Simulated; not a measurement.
# Effective band structure of GdAu2Si2 with antiparallel moments, part 3 of 3

How much of the parent's band structure survives the magnetic order in GdAu2Si2 with antiparallel moments? Spin–orbit coupling is left out of the bands unless a step names it.

DFT, LDA+U, plane-wave PAW, default files, scalar-relativistic.

So far. Step 2 (Unfolding onto the small cell): The DOS rests on a finite mesh, so a small value at the Fermi level is uncertain. At the Fermi level the DOS is 2.40 states/eV a cell, and on the broadened curves Gd 5d holds 35 % of the total there. Step 3 (The host crystal): This run is spin-polarised, with a net moment of 7.10 μB a cell. At the Fermi level the DOS is 1.30 states/eV a cell, and on the broadened curves Si 3p holds 35 % of the total there.

### Step 4. Other settings

This step: DFT, LDA+U, plane-wave PAW, default files, scalar-relativistic; changed: basis.ecutwfc = "550 eV", crystal.symmetry = {"detect": false}, scf.initial_density.chi_scale = 0.3.

System of this step: GdSi2Au2. The structure is tetragonal, space group I4/mmm (No. 139). The conventional cell has a = 4.243 Å, b = 4.243 Å, c = 10.165 Å, α = 90.00°, β = 90.00°, γ = 90.00°. Nearest to Au lie 4 Si at 2.55 Å and 4 Au at 3.00 Å and 4 Gd at 3.31 Å. Nearest to Gd lie 8 Si at 3.20 Å and 8 Au at 3.31 Å. Si has 1 Si at 2.24 Å and 4 Au at 2.55 Å and 4 Gd at 3.20 Å nearest. How the cell was made: magnetic; ordering vector: [0.5, 0.0, 0.0]. Farther neighbours are not listed.

Other settings are tried.

input.yaml reads:

```yaml
crystal:
  lattice:
    - [-4.243, 4.243, 10.1647]
    - [2.1215, -2.1215, 5.08235]
    - [2.1215, 2.1215, -5.08235]
  atoms:
    - { symbol: Au, position: [0.125, 0.75, 0.5] }
    - { symbol: Au, position: [0.625, 0.75, 0.5] }
    - { symbol: Au, position: [0.375, 0.25, 0.5] }
    - { symbol: Au, position: [0.875, 0.25, 0.5] }
    - { symbol: Gd, position: [0.0, 0.0, 0.0], spin: 7.0 }
    - { symbol: Gd, position: [0.5, 0.0, 0.0], spin: -7.0 }
    - { symbol: Si, position: [0.305, 0.61, 0.0] }
    - { symbol: Si, position: [0.805, 0.61, 0.0] }
    - { symbol: Si, position: [0.195, 0.39, 0.0] }
    - { symbol: Si, position: [0.695, 0.39, 0.0] }
  symmetry: { detect: false }
magnetization:
  spin_polarized: true
kpoints:
  mp_grid: { grid: [10, 10, 10] }
scf:
  occupations: { method: fermi_dirac, width: 0.05 }
  n_extra_bands: 13
  initial_density: { chi_scale: 0.3 }
hamiltonian:
  xc: lda
  pseudopotentials: { kind: paw }
  hubbard: [{ species: Gd, l: f, u_eff: 6 }]
output:
  forces: true
  stress: true
  eigenstates:
    kpoints:
      - [0.0, 0.0, 0.0]
      - [0.0, 0.0, 0.08333333]
      - [0.0, 0.0, 0.16666667]
      - [0.0, 0.0, 0.25]
      - [0.0, 0.0, 0.33333333]
      - [0.0, 0.0, 0.41666667]
      # [... 12 more points ...]
      - [-0.206439, -0.3967805, -0.3967805]
      - [-0.412878, -0.293561, -0.293561]
    e_range: [-9.0, 4.0]
    unfold: { supercell_matrix: [[2, 0, 0], [0, 1, 0], [0, 0, 1]] }
basis:
  ecutwfc: "550 eV"
```

Command:

```sh
$ dft run input.yaml --threads 2 --pin off --max-ram 6144MiB --backend cpu --events-out ev --progress --plain --runs-dir out
```

Numbers of over 12 decimals in the logs are rounded to 6 here.

The program printed:

```text
Au: projections on atomic orbitals take those of the free atom [Kr 4d10 4f14] 5s2 5p6 5d10 6s1, of charge +0.00 (hamiltonian.pseudopotentials.projection_atoms); the dataset's partial waves leave at most 9.9e-5 of an orbital's norm unspanned inside its sphere
Gd: projections on atomic orbitals take those of the free atom [Kr 4d10] 4f7 5s2 5p6 5d1 6s2, of charge +0.00 (hamiltonian.pseudopotentials.projection_atoms); the dataset's partial waves leave at most 2.5e-4 of an orbital's norm unspanned inside its sphere
Si: projections on atomic orbitals take those of the free atom [Ne] 3s2 3p2, of charge +0.00 (hamiltonian.pseudopotentials.projection_atoms); the dataset's partial waves leave at most 6.1e-8 of an orbital's norm unspanned inside its sphere
scf.n_extra_bands = 13 over 64 filled bands (N_el = 128.0): the run solves 77 bands
Engine: dft, aarch64-unknown-linux-gnu
Pseudopotentials: kind: paw
Pseudopotential: Au, paw, valence charge 19, recommended cutoff 420 eV (normal), Au.paw
Pseudopotential: Gd, paw, valence charge 18, recommended cutoff 420 eV (normal), Gd.paw
Pseudopotential: Si, paw, valence charge 4, recommended cutoff 420 eV (normal), Si.paw
Functional definition: SPW92
  exchange = slater_x
  correlation = pw_c
Error: memory limit exceeded: the `cold-start seed` phase needs 10.41 GiB against the run's memory maximum of 6.00 GiB; largest carriers: wavefunctions 6.20 GiB, hubbard atomic tables 3.62 GiB, unmodelled-tail allowance 0.30 GiB, plane-wave basis 0.18 GiB, ion tables 0.08 GiB; a later phase of this entry needs more than this one; wavefunction blocks cannot be spilled: the DFT+U terms tabulate every k-point at once
with nothing else changed it takes a maximum of at least 10.41 GiB, with nothing to spare, and 11.45 GiB leaves up to a tenth: --max-ram 11.45GiB where that set the maximum, else more of the term that did, and with no share typed, where 11.45 GiB is over 0.88 of the host's memory or its container's limit, a share of 0.88 or more that holds the maximum too (--max-ram-frac F), where one does; The budget is ten eleventh [...]
```

The job ended after 25 s (2 threads of Arm Neoverse V2, shared host; peak memory 4.1 GiB).

The run ended with an error.

The program's message: “Error: memory limit exceeded: the `cold-start seed` phase needs 10.41 GiB against the run's memory maximum of 6.00 GiB; largest carriers: wavefunctions 6.20 GiB, hubbard atomic tables 3.62 GiB, unmode …”

### Step 5. Results

| Item | Value |
| --- | --- |
| least gap of the main run, on its meshes and path | under 0.05 eV or none |
| weight of the stored levels near the edges (6 eV each way at most) held by levels of under half a state | 0 %, in 0.0 levels a point |
| strongest listed peak within 13 eV of the zero, at 1486.7 eV | 8.6 eV binding, mostly Gd 4f |
| strongest listed peak within 13 eV of the zero, at 21.2 eV | 5.3 eV binding, mostly Au 5d |
| Au 5d centre of the filled part | -5.46 eV (9.6 states an atom) |

In words: In GdAu2Si2 with antiparallel moments, 91 % of the unfolded weight of the stored levels near the edges (6 eV each way at most) lies in levels of weight 0.8 or more, which follow one band of the small cell, and 0 % in levels under 0.5 (counting the strongest levels, 40 or so a point); close or degenerate levels can share a band's weight without a visible splitting, and the cell has no clear gap on its mesh. At 21.2 eV the valence spectrum has its highest listed peak within 10.8 eV at 5.3 eV (Au 5d). At 1486.7 eV the valence spectrum has its highest listed peaks within 13 eV at 5.3 eV (Au 5d) and 8.6 eV (Gd 4f). The shell named is the one with most of the intensity, cross sections included, not always the one with most states there. The state is magnetic, reached from one typed start. Band theory can't give the multiplets or the screened and unscreened peaks that open f shells show in photoemission, so the f part is a rough guide. Spin–orbit coupling is left out, which matters for the heavy atoms here. The cell isn't relaxed at this level (forces up to 0.93 eV/Å). Point labels of the unfolded spectra are those of the small cell's ideal zone; band tables of other cells use their own zones, and a strained cell shifts the points a little. In an ordered cell, fractional weights come from the new period, which folds the small cell's bands onto each other and mixes them.

[Logs are printed without paths, hosts, clocks, repeated set-up lines and the standing remarks that a program may print on its own settings, such as how far it seeks lower states.]

[Hosts, paths, dates, database ids (printed as entryN), source tags and the programs' standing remarks are cut or masked in the printed files.]

[Maps of the electrostatic potential energy from the program leave out the sawtooth potential of an applied field or a dipole correction, so their vacuum need not be flat; work functions include it.]
